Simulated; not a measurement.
# Monolayer T-TaS2, strain -2 %: surface electronic structure, part 2 of 3

How far below the vacuum do the levels of monolayer T-TaS2, strain -2 % lie, and where along the normal do they sit? The plain 1×1 cell leaves out the charge-density wave that the real sheet forms. Spin–orbit coupling is left out of the bands unless a step names it.

DFT, PBEsol, plane-wave PAW, scalar-relativistic; PAW set soft_1.

So far, work function, upper face (eV): step 2 (relaxation) 4.94.

### 3. Bands by layer

The main run: bands along the zone's path, the projected DOS and the planar potential.

input.yaml

```yaml
crystal:
  lattice:
    - [3.2830000002, 0.0, 0.0]
    - [-1.6415000001, 2.8431614008, 0.0]
    - [0.0, 0.0, 17.93]
  atoms:
    - { symbol: S, position: [0.3333333333, 0.6666666667, 0.5863487066] }
    - { symbol: Ta, position: [0.0, 0.0, 0.5], spin: -0.6 }
    - { symbol: S, position: [0.6666666667, 0.3333333333, 0.4136512934] }
magnetization:
  spin_polarized: true
kpoints:
  mp_grid: { grid: [12, 12, 1] }
scf:
  occupations: { method: fermi_dirac, width: 0.02 }
  n_extra_bands: 8
hamiltonian:
  xc: pbesol
  pseudopotentials: { kind: paw, paw: { folder: soft_1 }, xc_functional: pbe }
output:
  forces: true
  write_potential: true
  volumetric_format: []
  dos:
    projected: true
    de: 0.05
    e_range: [-30, 12]
    method: { smearing: { sigma: 0.12, scheme: gaussian } }
  eigenstates:
    kpoints:
      - [0.33333333, 0.33333333, 0.0]
      - [0.31666667, 0.31666667, 0.0]
      - [0.3, 0.3, 0.0]
      - [0.28333333, 0.28333333, 0.0]
      - [0.26666667, 0.26666667, 0.0]
      - [0.25, 0.25, 0.0]
      # [... 40 more points ...]
      - [0.36666667, 0.26666667, 0.0]
      - [0.35, 0.3, 0.0]
    e_range: [-8.0, 6.0]
    unfold:
      supercell_matrix: [[1, 0, 0], [0, 1, 0], [0, 0, 1]]
      layers:
        axis: 3
        edges: [0.190562, 0.435238, 0.466537, 0.533463, 0.564761, 0.809438]
```

Launch:

```
> dft run input.yaml --threads 4 --pin off --max-ram 11264MiB --backend cpu --events-out ev --progress --plain --runs-dir out
```

Numbers of over 12 decimals in the logs are rounded to 6 here.

The program printed:

```text
[...]
Crystal: 3 atoms, lattice volume = 167.360 Å³
Basis set: ecut = 420 eV, 3311 PW (Γ), exchange–correlation on 48×48×240 points (8 copies of the dense FFT grid, shifted against one another)
Bands: 21, of which v1, the nominal top of the filled ones, is band 13 counted from 1 (12 counted from 0)
Symmetry: 12 space group operations
[...]
k-points: 19 of 144
[...]
Starting moments: Σ|m| = 0.6 μB on 1 of 3 sites
[...]
SCF iter   1: F=—  HF=-11581.068527 eV  |F-HF|=—  |Δ(HF+E_count)|=         —  Δρ=1.58e-2 (↑1.25e-2 ↓1.58e-2)  dr2=1.57e0  dr2_m=3.54e-2  M=-0.127 μB ∫|m|=0.139 μB  β_m=0.30  ethr=3.10e-3  ⟨swp⟩=10.9  Hψ=6271  notcnv=0
[...]
SCF iter  12: F=-11580.413359 eV  HF=-11580.413359 eV  |F-HF|=1.82e-11  |Δ(HF+E_count)|=  6.69e-10  Δρ=4.74e-8 (↑4.46e-8 ↓4.74e-8)  dr2=2.12e-11  dr2_m=1.83e-12  M=0.000 μB ∫|m|=0.000 μB  ethr=4.23e-12  ⟨swp⟩=17.1  Hψ=6461  notcnv=0
SCF 1 converged in 12 iterations: F = -11580.413359 eV  dr2 = 2.12e-11
[...]
NSCF: frozen V_eff on 48 k-points
SCF converged after 12 iterations
Magnetization: 0.0000 μB (12.5000 up, 12.5000 down)
Absolute magnetization: 0.0000 μB (∫|ρ↑−ρ↓|, with the PAW one-centre terms)
[...]
Per-site moments (μB) at R_I (Å): [(-1.887049734510661e-7, 1.009549), (1.6234868366959677e-6, 1.009549), (-1.8870497350345923e-7, 1.009549)]
Free energy (F): -11580.413359 eV
[...]
Internal energy: -11580.410823 eV  (E = F + TS)
E sigma→0 (E₀):  -11580.412091 eV
Entropy (-TS):   -0.002535 eV (-0.845 meV/atom)
Fermi energy:    0.248457 eV
[...]
--- Forces (eV/Å), atoms counted from 1 ---
  atom   1  S      0.00000000     0.00000000     0.04559356
  atom   2  Ta    -0.00000000     0.00000000     0.00000000
  atom   3  S     -0.00000000    -0.00000000    -0.04559356
  max |Σ_I F_I| component: 4.63e-18 eV/Å
--- Band table (eV; the first three rows and the last of 38) ---
  k-point 0 ↑: bands = [... 9 lower, -2.5304, -0.2600, -0.2600, 0.4591, 0.4591, 0.4733, 4.4132, 4.4132, ... 4 higher]
  k-point 1 ↑: bands = [... 9 lower, -2.1911, -1.1592, -0.7345, 0.3866, 0.9424, 0.9559, 4.0485, 4.3814, ... 4 higher]
  k-point 2 ↑: bands = [... 9 lower, -2.5895, -1.8418, -1.2975, 0.1050, 1.4215, 1.5866, 3.6820, 4.3906, ... 4 higher]
  k-point 18 ↓: bands = [... 9 lower, -3.4150, -3.4150, -3.2902, 1.9048, 1.9048, 1.9378, 4.8491, 4.8491, ... 4 higher]
```

Run time: 7 s. Hardware: 4 threads of Arm Neoverse V2, shared host; peak memory 0.47 GiB; 26 s of CPU time.

In the SCF lines HF is the Harris–Foulkes energy and dr2 the Hartree energy of the density residual, in eV; the loop may stop once dr2 is under the threshold and the program's other checks hold. Hψ counts applications of the Hamiltonian.

Numbers from this step:

```yaml
free_energy: -11580.4134 eV
energy_at_zero_smearing: -11580.4121 eV
smearing_term_ts: 0.002535 eV
fermi_energy: 0.2485 eV
zero_of_energy: Fermi level
share_of_occupied_states_in_no_projected_shell: 0.0113 of the occupied states in the window
dos_at_the_fermi_level: 1.558 states/eV/cell
work_function_upper_face: 5.051 eV
work_function_lower_face: 5.051 eV
```

A(k,E), total, spin up over k along the path and E. Zero: Fermi level.

Values in eV⁻¹, 12 rows by 16 columns, each cell a mean:
```
0.78 0.73 0.37 1.02 1.66 1.79 2.23 1.98 1.34 1.48 1.17 0.31 0.60 0.97 0.93 0.78
0.21 1.12 1.50 0.98 0.27 0.22 0.12 0.16 0.58 0.36 0.30 1.48 1.55 1.60 0.92 0.13
1.78 0.19 0.11 0.52 0.77 0.13 0.08 0.09 0.33 1.46 1.59 0.37 0.10 0.21 1.00 2.01
0.87 1.72 1.61 1.10 1.19 1.72 0.67 1.41 1.60 0.43 0.08 0.05 0.04 0.05 0.39 0.72
0.05 0.08 0.25 0.80 0.92 1.09 2.92 1.61 0.94 0.59 0.11 0.07 0.06 0.51 0.59 0.06
0.04 0.04 0.06 0.11 0.25 1.26 1.12 1.50 0.81 0.58 0.95 0.99 0.98 0.48 0.05 0.04
0.07 0.12 0.70 0.97 1.71 1.47 0.39 0.88 1.58 1.70 1.44 0.99 1.01 0.58 0.12 0.07
1.58 1.16 1.03 1.74 1.29 0.72 1.19 0.84 1.20 1.06 0.99 1.12 0.99 1.43 1.37 1.48
1.30 2.31 1.95 0.85 0.82 1.24 1.29 1.32 0.80 0.95 1.19 1.60 1.67 1.74 2.22 1.40
2.13 1.22 1.66 1.99 1.12 0.15 0.07 0.09 0.54 1.53 1.33 0.97 1.00 0.98 1.04 2.08
0.63 0.90 0.36 0.12 0.58 0.88 0.85 0.87 0.84 0.34 0.67 0.67 0.16 0.33 0.88 0.67
0.04 0.05 0.03 0.03 0.03 0.06 0.10 0.08 0.04 0.03 0.04 0.31 0.83 0.67 0.12 0.05
```
Columns: k along the path (Å⁻¹) from 0 to 3.02; rows upwards: E (eV) from -7.7 to 4.47.

A(k,E), total, spin dn over k along the path and E. Zero: Fermi level.

Ten even steps from '0' (0.02 eV⁻¹) to '9' (4.06 eV⁻¹), each cell a mean:
```
220000221237874333452011232132
013321246542123323300002211200
002454100000000010000243332000
021001200000000000015522234410
310000031000000002562000000264
763000002200000155200000000016
014653333451015510000000000120
000013433359994100000000001200
000000000011421232000000022000
000000000016562001331000210000
000000000251014320012333100000
000001334420001345433333200000
000132124532123411332011220000
013211452001210020002333354320
974246313334653345333322214479
135851130132123101212433345521
023114312300000232442124421220
753346651000000003333332233357
443330013100000133231000000134
000000000133333200002200002310
000000000000000000000133331000
000000000000000000000000000000
```
Columns: k along the path (Å⁻¹) from 0 to 3.02; rows upwards: E (eV) from -7.7 to 4.47.

A(k,E), top over k along the path and E. Zero: Fermi level.

Ten even steps from '0' (0.01 eV⁻¹) to '9' (2.51 eV⁻¹), each cell a mean:
```
110000120236874323341001121111
002211235432113322200000001100
000112100000000010000010000000
000000100000000000001100001100
100000010000000001220000000121
331000001100000133100000000003
002332222330003310000000000010
000001211234442100000000000100
000000000001411111000000011000
000000000016562001111000110000
000000000241014320001222100000
000001333420001345433344200000
000133114432123411342011220000
023311442001210020002333354320
973246212222322234222221114479
135850120021012101102332245521
023113311100000121331124321220
643235541000000002233332233346
443330012100000122221000000034
000000000122222100002200002210
000000000000000000000122221000
000000000000000000000000000000
```
Columns: k along the path (Å⁻¹) from 0 to 3.02; rows upwards: E (eV) from -7.7 to 4.47.

A(k,E), middle over k along the path and E. Zero: Fermi level.

Ten even steps from '_' (0.01 eV⁻¹) to '@' (3.51 eV⁻¹), each cell a mean:
```
::::________....__..::==++==::::::::--==..____....::....--::
__..----::..::--++==--..__..::::::::::______..--::....::____
____==****++..__________________..________::****++++--______
__--::____::--..______________________::##%%++--++**##**..__
==::________..--..________________::**##::__________..==%%++
@@##--..________::::__________..++++::__________________::%%
__..++**++--------==++..__..++++..____________________..::__
________..--==------==%%@@@@==..____________________..::____
______________________..::....::--::______________..::______
______________________..__....____..::::..______....________
__________________....______......______..::::::____________
________________....__________....::......__________________
________________::....______....____________________________
____..______::::..______________..________..............____
==--::....::..__::::--==++==--::::::::..........____....--==
__..::==::____..__..::::..::::..________..::::....::--::..__
____..__..::..__::::__________::::....::..__..::::........__
::::..::::--++==..________________::::........______......::
..........____..--..__________..::::::::________________....
__________________..----------::________....__________..____
____________________________________________........________
____________________________________________________________
```
Columns: k along the path (Å⁻¹) from 0 to 3.02; rows upwards: E (eV) from -7.7 to 4.47.

Peaks of A(k,E) at the labelled points: for each region the eleven nearest the zero at most, each over 6 % of that point's highest, and the highest may be left out; weight and spread sum the levels within three half widths or 0.3 eV, so near peaks share levels. Peaks of the spectral function, the first 40 of 55 rows:

| point | weight on | E (eV) | A (1/eV) | weight near the peak | rms spread of levels (eV) |
| --- | --- | --- | --- | --- | --- |
| K | total | -5.44 | 14.77 | 6 | 0.069 |
| K | total | -3.66 | 15.36 | 6 | 0.059 |
| K | total | 1.66 | 18.6 | 6 | 0.016 |
| K | top | -5.44 | 4.047 | 1.7 | 0.071 |
| K | top | -3.64 | 4.483 | 1.857 | 0.062 |
| K | top | 1.66 | 2.468 | 0.783 | 0.011 |
| K | middle | -5.42 | 2.469 | 0.878 | 0.056 |
| K | middle | -3.66 | 3.767 | 1.231 | 0.032 |
| K | middle | 1.66 | 9.887 | 3.202 | 0.016 |
| Γ | total | -6.48 | 6.398 | 2 | 0 |
| Γ | total | -3.72 | 12.84 | 4 | 0 |
| Γ | total | -2.78 | 6.566 | 2 | 0 |
| Γ | total | -0.5 | 13.05 | 4 | 0 |
| Γ | total | 0.22 | 19.24 | 6 | 0.007 |
| Γ | total | 4.16 | 13.42 | 4 | 0 |
| Γ | total | 4.52 | 8.362 | 4 | 0.122 |
| Γ | top | -6.48 | 1.508 | 0.472 | 0 |
| Γ | top | -3.72 | 2.111 | 0.654 | 0 |
| Γ | top | -2.78 | 1.959 | 0.603 | 0 |
| Γ | top | -0.5 | 4.8 | 1.502 | 0 |
| Γ | top | 0.22 | 2.422 | 0.734 | 0.007 |
| Γ | top | 4.16 | 3.868 | 1.148 | 0 |
| Γ | top | 4.52 | 2.65 | 1.33 | 0.121 |
| Γ | middle | -6.48 | 2.506 | 0.784 | 0 |
| Γ | middle | -3.72 | 5.072 | 1.588 | 0 |
| Γ | middle | -2.78 | 0.793 | 0.227 | 0 |
| Γ | middle | -0.5 | 0.611 | 0.138 | 0 |
| Γ | middle | 0.22 | 8.615 | 2.722 | 0.006 |
| Γ | middle | 4.16 | 4.185 | 1.306 | 0 |
| M | total | -7 | 6.383 | 2 | 0 |
| M | total | -4.98 | 6.671 | 2 | 0 |
| M | total | -4.5 | 6.815 | 2 | 0 |
| M | total | -3.84 | 6.647 | 2 | 0 |
| M | total | -2.84 | 6.535 | 2 | 0 |
| M | total | -1.78 | 6.65 | 2 | 0 |
| M | total | -1.28 | 6.623 | 2 | 0 |
| M | total | 2.86 | 6.587 | 2 | 0 |
| M | total | 3.46 | 6.665 | 2 | 0 |
| M | top | -7 | 1.659 | 0.519 | 0 |
| M | top | -4.98 | 2.332 | 0.71 | 0 |

The DOS has structure finer than the step of the table below, so its rows give means over 1 eV, whole bins alone (the curve runs from -16.7 to 5.33 eV). Peaks (eV: height): total -13.3: 5.15, -5.3: 4.07, -3.9: 5.57, -2.5: 3.52; S 3p -5.2: 2.87, -3.9: 3.58, -2.9: 2.76, -2.5: 2.73; Ta 5d -3.9: 1.67, 1.8: 1.77, 2.5: 1.93, 3.2: 1.68; S 3s -13.3: 3.99; Ta 6s -14.6: 0.237, -14.2: 0.266, -13.7: 0.253, 4.9: 0.406.

* holds the states left over by the projection beside any projected weight of its own. Table of DOS by E, zero at the Fermi level; means over each step; values in states/eV/cell:

| E (eV) | total | S 3p | Ta 5d | S 3s | Ta 6s | Ta 6p* |
| --- | --- | --- | --- | --- | --- | --- |
| -16 | 0 | 0 | 0 | 0 | 0 | 0 |
| -15 | 0.199 | 0.00483 | 2.2e-4 | 0.110 | 0.0833 | 6.0e-4 |
| -14 | 0.670 | 0.0246 | 0.0270 | 0.438 | 0.174 | 0.00557 |
| -13 | 3.04 | 0.0547 | 0.438 | 2.42 | 0.0901 | 0.0271 |
| -12 | 0.0931 | 0.00150 | 0.00370 | 0.0858 | 6.0e-4 | 0.00122 |
| -11 | 0 | 0 | 0 | 0 | 0 | 0 |
| -10 | 0 | 0 | 0 | 0 | 0 | 0 |
| -9 | 0 | 0 | 0 | 0 | 0 | 0 |
| -8 | 0 | 0 | 0 | 0 | 0 | 0 |
| -7 | 0.367 | 0.204 | 0.103 | 0.00805 | 0.0476 | 0.00457 |
| -6 | 1.48 | 0.833 | 0.400 | 0.0924 | 0.130 | 0.0215 |
| -5 | 2.58 | 1.75 | 0.648 | 0.0654 | 0.0577 | 0.0562 |
| -4 | 3.41 | 2.14 | 1.04 | 0.134 | 0.0303 | 0.0574 |
| -3 | 2.28 | 1.76 | 0.379 | 0.0687 | 0.0167 | 0.0545 |
| -2 | 1.67 | 1.38 | 0.222 | 0.0247 | 0.00521 | 0.0355 |
| -1 | 0.753 | 0.337 | 0.379 | 0.0144 | 0.00542 | 0.0178 |
| 0 | 1.22 | 0.382 | 0.783 | 0.00972 | 0.00410 | 0.0378 |
| 1 | 1.40 | 0.505 | 0.833 | 0.00332 | 0.00915 | 0.0455 |
| 2 | 1.35 | 0.307 | 0.966 | 0.00471 | 0.0257 | 0.0512 |
| 3 | 1.77 | 0.242 | 1.36 | 0.0162 | 0.0667 | 0.0803 |
| 4 | 2.21 | 0.760 | 1.06 | 0.0868 | 0.0143 | 0.289 |

This run's widths, added to any smearing of the DOS itself: Gaussian 0.1 eV, Lorentzian 0.1 eV plus 0.08 an eV of depth. Intensity against binding energy, zero at the Fermi level; values in % of the maximum within 13 eV:

| binding energy (eV) | 21.2 eV | 60 eV | 1486.7 eV | 8047.8 eV |
| --- | --- | --- | --- | --- |
| -1.0 | 1.40 | 1.45 | 1.54 | 1.60 |
| -0.5 | 2.53 | 2.41 | 2.60 | 2.75 |
| 0.0 | 30.6 | 23.4 | 28.1 | 32.0 |
| 0.5 | 50.9 | 41.4 | 47.3 | 51.9 |
| 1.0 | 28.1 | 24.3 | 26.8 | 28.6 |
| 1.5 | 25.1 | 26.6 | 24.9 | 22.9 |
| 2.0 | 31.8 | 41.9 | 33.2 | 24.6 |
| 2.5 | 53.5 | 66.6 | 56.4 | 46.3 |
| 3.0 | 45.6 | 55.5 | 48.0 | 40.3 |
| 3.5 | 81.5 | 82.0 | 81.3 | 79.5 |
| 4.0 | 89.8 | 91.3 | 90.8 | 88.9 |
| 4.5 | 66.4 | 68.0 | 67.5 | 66.6 |
| 5.0 | 60.6 | 65.1 | 62.4 | 60.2 |
| 5.5 | 55.9 | 58.6 | 58.2 | 58.8 |
| 6.0 | 36.8 | 38.2 | 39.6 | 42.8 |
| 6.5 | 24.8 | 25.5 | 26.7 | 29.6 |
| 7.0 | 12.7 | 13.2 | 13.9 | 15.6 |
| 7.5 | 5.09 | 5.69 | 6.26 | 7.06 |
| 8.0 | 2.81 | 3.50 | 4.11 | 4.76 |
| 8.5 | 1.87 | 2.68 | 3.41 | 4.08 |
| 9.0 | 1.36 | 2.35 | 3.25 | 4.05 |
| 9.5 | 1.04 | 2.30 | 3.47 | 4.46 |
| 10.0 | 0.833 | 2.50 | 4.06 | 5.38 |
| 10.5 | 0.682 | 3.02 | 5.23 | 7.06 |
| 11.0 | 0.570 | 4.10 | 7.45 | 10.2 |
| 11.5 | - | 6.41 | 12.1 | 16.7 |
| 12.0 | - | 12.1 | 23.3 | 32.2 |
| 12.5 | - | 25.2 | 48.9 | 67.7 |
| 13.0 | - | 38.0 | 73.2 | 101 |
| 13.5 | - | 31.9 | 61.7 | 86.8 |
| 14.0 | - | 18.1 | 35.7 | 52.2 |
| 14.5 | - | 10.6 | 21.3 | 32.3 |
| 15.0 | - | 6.27 | 12.7 | 19.4 |
| 15.5 | - | 3.76 | 7.46 | 11.2 |
| 16.0 | - | 2.48 | 4.82 | 7.12 |
| 16.5 | - | 1.77 | 3.39 | 4.94 |

Maxima picked by a test of local sharpness, so broad peaks and shoulders can be missing; peaks within 0.45 eV of a curve's cut are left out. Valence peaks, by row:

| photon energy (eV) | binding energy (eV) | height (% of the maximum within 13 eV) | main shell | its share (%) |
| --- | --- | --- | --- | --- |
| 21.2 | 5.2 | 65.21 | Ta 5d | 67.44 |
| 21.2 | 3.8 | 100 | Ta 5d | 73.3 |
| 21.2 | 2.5 | 54.16 | Ta 5d | 53.34 |
| 21.2 | 1.05 | 28.67 | Ta 5d | 83.76 |
| 21.2 | 0.55 | 54.02 | Ta 5d | 87.06 |
| 21.2 | 0.1 | 41.18 | Ta 5d | 91.78 |
| 60 | 13.1 | 38.72 | S 3s | 69.44 |
| 60 | 5.2 | 69.98 | S 3p | 55.96 |
| 60 | 3.8 | 100 | S 3p | 49.36 |
| 60 | 2.55 | 67.48 | S 3p | 69.71 |
| 60 | 1.05 | 24.73 | Ta 5d | 63.51 |
| 60 | 0.55 | 44.06 | Ta 5d | 69.73 |
| 60 | 0.1 | 31.22 | Ta 5d | 79.11 |
| 1487 | 13.1 | 74.56 | S 3s | 78.54 |
| 1487 | 5.2 | 66.99 | Ta 5d | 57.88 |
| 1487 | 3.8 | 100 | Ta 5d | 64.53 |
| 1487 | 2.5 | 57.08 | S 3p | 48.42 |
| 1487 | 1.05 | 27.3 | Ta 5d | 77.52 |
| 1487 | 0.55 | 50.18 | Ta 5d | 82.48 |
| 1487 | 0.1 | 37.78 | Ta 5d | 88.07 |
| 8048 | 13.1 | 103.5 | S 3s | 78.76 |
| 8048 | 5.25 | 64.75 | Ta 5d | 72.96 |
| 8048 | 3.8 | 98.26 | Ta 5d | 79.74 |
| 8048 | 2.5 | 46.86 | Ta 5d | 65.95 |
| 8048 | 1.05 | 29.28 | Ta 5d | 87.74 |
| 8048 | 0.55 | 55.02 | Ta 5d | 91.35 |
| 8048 | 0.1 | 43.24 | Ta 5d | 93.44 |

From the Fermi level. Table of planar mean, electrostatic potential by z:

| z (Å) | planar mean, electrostatic potential (eV) |
| --- | --- |
| 0.0 | 5.05 |
| 0.5 | 5.05 |
| 1.0 | 5.05 |
| 1.5 | 5.05 |
| 2.0 | 5.05 |
| 2.5 | 5.05 |
| 3.0 | 5.05 |
| 3.5 | 5.05 |
| 4.0 | 5.05 |
| 4.5 | 5.05 |
| 5.0 | 5.03 |
| 5.5 | 4.95 |
| 6.0 | 4.53 |
| 6.5 | 2.37 |
| 7.0 | -5.16 |
| 7.5 | -8.45 |
| 8.0 | -7.35 |
| 8.5 | -11.6 |
| 9.0 | -16.1 |
| 9.5 | -10.5 |
| 10.0 | -7.62 |
| 10.5 | -8.30 |
| 11.0 | -4.02 |
| 11.5 | 2.98 |
| 12.0 | 4.63 |
| 12.5 | 4.97 |
| 13.0 | 5.03 |
| 13.5 | 5.05 |
| 14.0 | 5.05 |
| 14.5 | 5.05 |
| 15.0 | 5.05 |
| 15.5 | 5.05 |
| 16.0 | 5.05 |
| 16.5 | 5.05 |
| 17.0 | 5.05 |
| 17.5 | 5.05 |

(Continued in part 3 of 3.)

[Logs are printed without paths, hosts, clocks, repeated set-up lines and the standing remarks that a program may print on its own settings, such as how far it seeks lower states.]

[Hosts, paths, dates, database ids (printed as entryN), source tags and the programs' standing remarks are cut or masked in the printed files.]

[Maps of the electrostatic potential energy from the program leave out the sawtooth potential of an applied field or a dipole correction, so their vacuum need not be flat; work functions include it.]
